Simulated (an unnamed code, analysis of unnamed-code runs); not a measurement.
# Where V_O puts its levels in the gap of YPO4 (I4_1/amd)

Wanted: the transition levels of a vacancy in YPO4 (I4_1/amd), from a cell of 48 host atoms with 1 O taken out.

Calculated with the unnamed code; place-levels on r2SCAN runs: charge-transition levels and formation energies with image-charge correction and potential alignment at the atomic sites.

## Step 1: The structure

The cell holds 47 atoms: 8 Y, 8 P and 31 O. Its edges and angles: a = 9.163 Å, b = 9.163 Å, c = 9.764 Å, α = 57.8°, β = 57.8°, γ = 64.4°. It derives from YPO4 (space group I4_1/amd). Nearest the centre at fractional (0.708, 0.383, 0.292): P12 at 1.54 Å, Y3 at 2.31 Å, Y7 at 2.38 Å, O27 at 2.41 Å, O36 at 2.57 Å, O43 at 2.57 Å, O33 at 2.80 Å, O31 at 2.96 Å.

Coordinates:

```xyz
47
Lattice="0.0000 6.9044 6.0248 6.9044 0.0000 6.0248 6.9044 6.9044 0.0000" Properties=species:S:1:pos:R:3 pbc="T T T"
Y     0.0000    0.0000    0.0000
Y     3.4522    3.4522    3.0124
Y     6.9044    6.9044    6.0248
Y    10.3567   10.3567    9.0372
Y    10.3567    6.9044    4.5186
Y     6.9044    3.4522    7.5310
Y     3.4522    6.9044    4.5186
Y     6.9044   10.3567    7.5310
P     6.9044    3.4522    4.5186
P    10.3567    6.9044    7.5310
P     6.9044   10.3567    4.5186
P     3.4522    6.9044    7.5310
P     3.4522    3.4522    0.0000
P     6.9044    6.9044    3.0124
P     3.4522    3.4522    6.0248
P     6.9044    6.9044    9.0372
O     6.9044    5.6986    2.0527
O    10.3567    9.1508    5.0651
O     6.9044    5.6986    8.0775
O     3.4522    9.1508    5.0651
O    11.5625    6.9044    6.5713
O     1.2058    3.4522    3.5589
O     8.1103   10.3567    9.5837
O     5.6986    3.4522    3.5589
O     9.1508    6.9044    6.5713
O    12.6030   10.3567    9.5837
O     2.2464    6.9044    6.5713
O    10.3567    4.6581    5.0651
O     6.9044    8.1103    2.0527
O     3.4522    4.6581    5.0651
O     6.9044    8.1103    8.0775
O     9.1508    3.4522    6.9845
O     5.6986    6.9044    3.9721
O     9.1508   10.3567    6.9845
O     5.6986    6.9044    9.9969
O     3.4522    1.2058    2.4659
O     6.9044    4.6581    5.4783
O    10.3567    8.1103    8.4907
O     6.9044   11.5625    5.4783
O     6.9044    2.2464    5.4783
O     3.4522    5.6986    2.4659
O     6.9044    9.1508    5.4783
O    10.3567   12.6030    8.4907
O     8.1103    6.9044    3.9721
O     4.6581    3.4522    6.9845
O     8.1103    6.9044    9.9969
O     4.6581   10.3567    6.9845
```

Known beforehand: the electronic dielectric constant, (3.21, 3.21, 3.63), and the static one, (8.66, 8.66, 9.87), from a response run on this crystal (DFPT, PBEsol) at that run's own cell.

The cell's shortest repeat is 9.2 Å.

## Step 2: Charge states

Levels follow from differences of total energies between charge states, each relaxed by itself.

Random displacements of about 0.03 Å break the site symmetry at the start, so that the relaxation can reach a distorted minimum if there is one. Forces are taken at the zone centre alone. The cell holds 1 electron fewer than the neutral one, with a uniform background that keeps it neutral on the whole. The electron count is odd, so at least one spin is unpaired; this run locks the moment at 1 μB.

The sampling was tested on the host first: at the k-points planned (1x1x1 Gamma-centred) its energy lies -0.004 eV an atom from the dense-mesh value, under the bound of 0.02 eV set for this test; that bounds the host's error, not the defect's.

One state's input; the others differ in charge, spin, start and seed, and in occupations where the table says so.

Input file qp1_M1.relax_smeared/input.yaml:

```yaml
crystal:
  lattice:
    - [0.0, 6.90443984, 6.02479519]
    - [6.90443984, 0.0, 6.02479519]
    - [6.90443984, 6.90443984, 0.0]
  atoms:
    - { symbol: "Y", position: [0.0, 0.0, 0.0] }
    - { symbol: "Y", position: [0.25, 0.25, 0.25] }
    - { symbol: "Y", position: [0.5, 0.5, 0.5] }
    - { symbol: "Y", position: [0.75, 0.75, 0.75] }
    - { symbol: "Y", position: [0.125, 0.625, 0.875] }
    - { symbol: "Y", position: [0.375, 0.875, 0.125] }
    - { symbol: "Y", position: [0.625, 0.125, 0.375] }
    - { symbol: "Y", position: [0.875, 0.375, 0.625] }
    - { symbol: P, position: [0.125, 0.625, 0.375] }
    - { symbol: P, position: [0.375, 0.875, 0.625] }
    - { symbol: P, position: [0.625, 0.125, 0.875] }
    - { symbol: P, position: [0.875, 0.375, 0.125] }
    - { symbol: P, position: [0.0, 0.0, 0.5] }
    - { symbol: P, position: [0.25, 0.25, 0.75] }
    - { symbol: P, position: [0.5, 0.5, 0.0] }
    - { symbol: P, position: [0.75, 0.75, 0.25] }
    - { symbol: O, position: [0.08302918, 0.25767667, 0.74232333] }
    - { symbol: O, position: [0.33302918, 0.50767667, 0.99232333] }
    - { symbol: O, position: [0.58302918, 0.75767667, 0.24232333] }
    - { symbol: O, position: [0.83302918, 0.00767667, 0.49232333] }
    - { symbol: O, position: [0.20802918, 0.88267667, 0.79197082] }
    - { symbol: O, position: [0.45802918, 0.13267667, 0.04197082] }
    - { symbol: O, position: [0.70802918, 0.38267667, 0.29197082] }
    - { symbol: O, position: [0.95802918, 0.63267667, 0.54197082] }
    - { symbol: O, position: [0.13267667, 0.45802918, 0.36732333] }
    - { symbol: O, position: [0.38267667, 0.70802918, 0.61732333] }
    - { symbol: O, position: [0.63267667, 0.95802918, 0.86732333] }
    - { symbol: O, position: [0.88267667, 0.20802918, 0.11732333] }
    - { symbol: O, position: [0.00767667, 0.83302918, 0.66697082] }
    - { symbol: O, position: [0.25767667, 0.08302918, 0.91697082] }
    - { symbol: O, position: [0.50767667, 0.33302918, 0.16697082] }
    - { symbol: O, position: [0.75767667, 0.58302918, 0.41697082] }
    - { symbol: O, position: [0.16697082, 0.99232333, 0.33302918] }
    - { symbol: O, position: [0.41697082, 0.24232333, 0.58302918] }
    - { symbol: O, position: [0.66697082, 0.49232333, 0.83302918] }
    - { symbol: O, position: [0.91697082, 0.74232333, 0.08302918] }
    - { symbol: O, position: [0.04197082, 0.36732333, 0.13267667] }
    - { symbol: O, position: [0.29197082, 0.61732333, 0.38267667] }
    - { symbol: O, position: [0.54197082, 0.86732333, 0.63267667] }
    - { symbol: O, position: [0.79197082, 0.11732333, 0.88267667] }
    - { symbol: O, position: [0.11732333, 0.79197082, 0.20802918] }
    - { symbol: O, position: [0.36732333, 0.04197082, 0.45802918] }
    - { symbol: O, position: [0.61732333, 0.29197082, 0.70802918] }
    - { symbol: O, position: [0.86732333, 0.54197082, 0.95802918] }
    - { symbol: O, position: [0.24232333, 0.41697082, 0.75767667] }
    - { symbol: O, position: [0.49232333, 0.66697082, 0.00767667] }
    - { symbol: O, position: [0.74232333, 0.91697082, 0.25767667] }
    - { symbol: O, position: [0.99232333, 0.16697082, 0.50767667] }
  supercell: [1, 1, 1]
  defects: [{ vacancy: 22 }]
total_charge: 1
basis:
  ecutwfc: 500
  xc_grid: 2
hamiltonian:
  xc: r2scan
kpoints:
  mp_grid: { grid: [1, 1, 1] }
magnetization:
  spin_polarized: true
  initial_magnetization: 1
  spin_locking: { lock_magnetization: hard }
scf:
  occupations: { method: fermi_dirac, width: 0.01 }
  max_iter: 80
output:
  forces: true
  charged_corrections: { epsilon: [3.21, 3.21, 3.63], static_epsilon: [8.66, 8.66, 9.87] }
relax:
  f_tol: 0.01
  max_steps: 80
  random_displacement: { amplitude: 0.03, seed: 7 }
checkpoint:
  write: "../qp1_M1.relax_smeared.run"
  compress: false
  write_wavefunctions: true
  write_every: 100000
```

Run with:

```sh
dft run input.yaml --threads 4 --pin off --max-ram 7536MiB --backend cpu --events-out ev --progress --plain --runs-dir out
```

The run of this state that the levels use, under r2SCAN:

Input file qp1_M1.point/input.yaml:

```yaml
crystal:
  checkpoint: "../qp1_M1.relax_smeared.run"
  host: checkpoint
total_charge: 1
basis:
  ecutwfc: 500
  xc_grid: 2
hamiltonian:
  xc: r2scan
kpoints:
  mp_grid: { grid: [1, 1, 1] }
magnetization:
  spin_polarized: true
  initial_magnetization: 1
  spin_locking: { lock_magnetization: hard }
scf:
  occupations: { method: fermi_dirac, width: 0.01 }
  max_iter: 80
output:
  forces: true
  eigenvalues: true
  charged_corrections:
    epsilon: [3.21, 3.21, 3.63]
    static_epsilon: [8.66, 8.66, 9.87]
    defect_position: [0.708029, 0.382677, 0.291971]
  eigenstates: { localisation: true }
  populations: true
  efg: {}
  band_densities: [{ bands: [v1, v1] }, { bands: [c1, c1] }]
  write_density: true
  write_potential: true
  volumetric_format: npy
  elf: true
checkpoint:
  read: "../qp1_M1.relax_smeared.run"
  write: "../qp1_M1.point.run"
  compress: false
  write_wavefunctions: false
  write_every: 100000
```

Relaxations under r2SCAN at the zone centre alone; times on 4 threads of Intel Xeon Platinum 8259CL at 2.50GHz (Skylake/Cascade Lake), shared host:

```tsv
charge	moment (μB)	occupations	outcome	steps	largest displacement against the far atoms (Å)	time
+1	1	fermi-dirac	converged	6	0.12	85 s
0	0	fermi-dirac	converged	7	0.16	42 s
```

Single points under r2SCAN at the zone centre alone; times on 4 threads of Intel Xeon Platinum 8259CL at 2.50GHz (Skylake/Cascade Lake), shared host:

```tsv
charge	moment (μB)	occupations	outcome	time
+1	1	fermi-dirac	converged	20 s
0	0	fermi-dirac	converged	4.6 s
```

Distances (Å) from the ideal centre to the nearest atoms after relaxation with r2SCAN:

```tsv
charge	moment (μB)	1.	2.	3.	4.	5.	6.
0	0	P 1.39	Y 2.34	O 2.38	Y 2.42	O 2.57	O 2.57
+1	1	P 1.64	O 2.38	Y 2.43	Y 2.50	O 2.60	O 2.61
```

## Step 3: place-levels, r2SCAN

A charged cell interacts with its images and the background, and its potential has another zero than the host's. place-levels removes the first by a point-charge model, screened by the static dielectric constant since the ions have relaxed around the charge, and the second by comparing potentials at atoms far from the defect.

The host is a run of the defect-free crystal in the same cutoffs, grids and k-points, so that basis and sampling errors cancel in part in the differences. Its band edges come from a run of the primitive cell that searches the zone for them. Chemical potentials are energies per atom of O (O2 molecule), run with the same functional and cutoff.

Input file levels.point.yaml:

```yaml
host:
  run: host.point.run
  levels_from: { run: edges.point.run }
states: [qp1_M1.point.run, q0.point.run]
geometry_from:
  qp1_M1.point.run: qp1_M1.relax_smeared.run
  q0.point.run: q0.relax_smeared.run
  host.point.run: host.relax.run
chemical_potentials:
  O:
    energy: -565.983079
    dataset: "<sha256 of the dataset>"
epsilon: [3.21, 3.21, 3.63]
static_epsilon: [8.66, 8.66, 9.87]
vertical:
  - { from: qp1_M1.point.run, to: qp1_M1.point_neutral.run }
```

Run with:

```sh
dft place-levels levels.point.yaml -- --threads 4 --pin off --max-ram 7536MiB
```

Numbers of over 12 decimals in the logs are rounded to 6 here.

Log:

```text
[... repeated set-up lines and file paths are left out, and long positions are rounded to six places ...]
(+1/0) 1.639 eV above the valence edge, 4.951 eV under the conduction edge
formation energy of charge +1: +3.648 eV with the Fermi level at the valence edge
formation energy of charge 0: +5.287 eV with the Fermi level at the valence edge
vertical +1 to 0: no energy, since no alignment is typed
  the change from vertical[0].from (qp1_M1.point.run) to vertical[0].to (qp1_M1.point_neutral.run): by its potential at epsilon [3.21, 3.21, 3.63] it stands at 0.794 0.377 0.205, with an rms radius of about 1.1 Å (0.7 0.5 0.7 Å across the planes of the cell's [...]
  edges by r2scan of host.levels_from (edges.point.run), its mesh sampled to repeats of 34.42 Å (the valence edge +0.010 eV and the conduction edge -0.191 eV from those of the host's own run), gap 6.590 eV; the host is sampled to repeats of 9.16 Å
  the defect's cells are sampled to repeats of 9.16 Å, like sampling
  charge +1: -54658.0697 eV with its correction of +0.158 eV, at epsilon [8.66, 8.66, 9.87], aligned at sites: -0.1183 eV, mean over 15 atomic sites at or beyond 4.58 Å from the host's site at [0.7080, 0.3825, 0.2920] by the defect at [0.7080, 0.3827, [...]
  charge 0: +0.000 eV for its dipole among its images, +0.011 omitted
  of states[0] (qp1_M1.point.run): its only k-point is the zone centre, where a defect's energies can be off by tenths of an eV or more: see "From the zone centre to a mesh" in the quickstart; [...]
  of states[1] (q0.point.run): its only k-point is the zone centre, where a defect's energies can be off by tenths of an eV or more: see "From the zone centre to a mesh" in the quickstart
  of vertical[0].from (qp1_M1.point.run): its only k-point is the zone centre, where a defect's energies can be off by tenths of an eV or more: see "From the zone centre to a mesh" in the quickstart; [...]
  of vertical[0].to (qp1_M1.point_neutral.run): its only k-point is the zone centre, where a defect's energies can be off by tenths of an eV or more: see "From the zone centre to a mesh" in the quickstart; [...]
```

It took 0.3 s on 4 threads of Intel Xeon Platinum 8259CL at 2.50GHz (Skylake/Cascade Lake), shared host.

Levels between the charges placed, in eV above the valence top:

```tsv
	gap (eV)	(+1/0)
r2SCAN	6.59	1.64
```

Corrections by state:

```tsv
charge	moment (μB)	image terms and alignment (eV)	band filling (eV)	ε used	over the lowest of its charge, as the program ranks them, band filling apart (eV)
+1	1.0	0.158	-	principal values (8.66, 8.66, 9.87)	0.000
0	0.0	0.000	-	-	0.000
```

The charged structures listed were also run neutral, and place-levels reads from each pair, by the potential or the spins, how wide the charge is by which they differ; that can be the carrier of either run.

```tsv
charge	rms radius (Å)	spread where it is widest against the cell (Å)	wide from (Å)	reading
+1	1.1	0.71	1.31	narrow
```

The neutral runs of these pairs need not share the spin of the lowest neutral state, and very wide values only mean spread over the cell.

From the program's caveats on the states, each cut to its opening words:

- charge +1 (1 μB), 0: its only k-point is the zone centre, where a defect's energies can be off by tenths of an eV or more
- charge +1 (1 μB): its alignment with the host at atomic sites is doubtful: the mean over the far sites moves by +0.0550 eV from their farther parts to their nearer, more than [...]
- charge +1 (1 μB): its displacements don't fall off away from the defect: farther atoms stand 0.023 Å off the host's places
- charge +1 (1 μB): flagged: stability check not made

Chemical potentials of the elements' reference phases, run alike. Formation energies (elemental references), with the Fermi level at the valence top and at the conduction bottom (gap 6.59 eV):

```tsv
charge	at valence top (eV)	at conduction bottom (eV)	correction included (eV)
+1	3.65	10.24	0.16
0	5.29	5.29	0.00
```

(Fermi level (eV), lowest formation energy (eV)): (0.00, 3.65), (0.60, 4.25), (1.20, 4.84), (1.80, 5.29), (2.39, 5.29), (2.99, 5.29), (3.60, 5.29), (4.20, 5.29), (4.79, 5.29), (5.39, 5.29), (5.99, 5.29), (6.59, 5.29)

## Step 4: Outcome

```yaml
gap_of_the_host: 6.59 eV (r2SCAN)
level_plus_1_over_0: 1.64 eV above the valence top
lowest_of_the_charges_placed_just_above_the_valence_top_0p02_ev: +1
lowest_of_the_charges_placed_just_below_the_conduction_bottom_0p02_ev: 0
lowest_formation_energy_at_mid_gap_of_the_charges_run_elemental_references: 5.29 eV
```

In words: Of the charges placed (0 and +1), the lowest changes at 1.64 eV (+1/0) above the valence top, in a gap of 6.59 eV. Charges above +1 and below 0 were not placed, so these runs say nothing of levels that involve them. States placed: +1 at 1 μB; 0 at 0 μB. Other spin states or structures, where not listed, weren't placed. The program doubts the alignment of potentials for at least one state, a sign that the cell is small. Keep in mind: sampling at the zone centre alone can move energies of charged and open-shell states by tenths of an eV or more in cells of this size; r2SCAN makes the gap too small and tends to spread out bound carriers; where a gas molecule sets a chemical potential or the host's formation energy, its binding is uncorrected.

[Logs are printed without paths, hosts, clocks, repeated set-up lines and the standing remarks that a program may print on its own settings, such as how far it seeks lower states.]

[Hosts, paths, dates, database ids (printed as entryN), source tags and the programs' standing remarks are cut or masked in the printed files.]

[Where a table of states has a column of steps, it counts the stored structures, which are thinned; the runs took as many ionic steps or more.]

[A defect's name tells the site on which it was built; relaxed atoms can leave that site.]

[For some hosts the program warned that the k-mesh of the response run may be too coarse for force constants and the static dielectric constant; such warnings are not shown here.]
